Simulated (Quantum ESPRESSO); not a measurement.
## BP: pressure against volume, fitted and tested on a withheld row

System: BP, 1 B and 1 P in the cell, space group F-43m. From the study “BP (F-43m): the optical phonon under strain”.

Method: DFT LDA, scalar-relativistic, plane waves, GBRV ultrasoft pseudopotentials (Quantum ESPRESSO 7.5). Settings shared by all rows: cutoff 50 Ry, 12×12×12 k-mesh, fixed occupations, SCF threshold 1.00e-12 Ry.

Each row is one run; the cell is scaled evenly and the fractional positions agree within 0.0002.

Results; the value marked ? is withheld (times on 4 MPI ranks of Arm Neoverse V1, shared host):

| volume (Å³/atom) | pressure (GPa) | time |
| --- | --- | --- |
| 10.656 | 12.19 | 4.7 s |
| 10.996 | ? | 4.9 s |
| 11.336 | 0.02 | 4.9 s |
| 11.676 | -4.88 | 5.1 s |
| 12.017 | -9.13 | 5.5 s |

**Question.** What pressure should the row at volume = 10.996 Å³/atom hold? Fit a suitable law to the other rows.

**Law.** The bulk modulus is B = −dP/d ln V, and it changes with volume, so the pressure is fitted as a parabola in u = ln(V/11.336). In symbols, P = c0 + c1 u + c2 u², with pressure in GPa.

**Fit.** Least squares on 4 rows gives c0 = 0.027462, c1 = -176.167 and c2 = 330.21.

| volume (Å³/atom) | u | computed | fit | computed − fit |
| --- | --- | --- | --- | --- |
| 10.656 | -0.06186 | 12.19 | 12.189 | 0.001 |
| 11.336 | 0 | 0.02 | 0.027 | -0.007 |
| 11.676 | 0.029552 | -4.88 | -4.890 | 0.010 |
| 12.017 | 0.058339 | -9.13 | -9.126 | -0.004 |

At V = 11.336, where u = 0, the slope gives B = −dP/d ln V = 176 GPa. The fit crosses zero pressure at u = 1.6e-4, V = 11.34 Å³/atom.

**Prediction.** At volume = 10.996 Å³/atom, u = -0.030452, so the law predicts 5.698 GPa. The computed value is 5.67 GPa, 0.028 below the prediction (0.5 % of it). The row lies between fitted rows, so this is an interpolation.

[Hosts, paths, dates, database ids (printed as entryN), source tags and the programs' standing remarks are cut or masked in the printed files.]
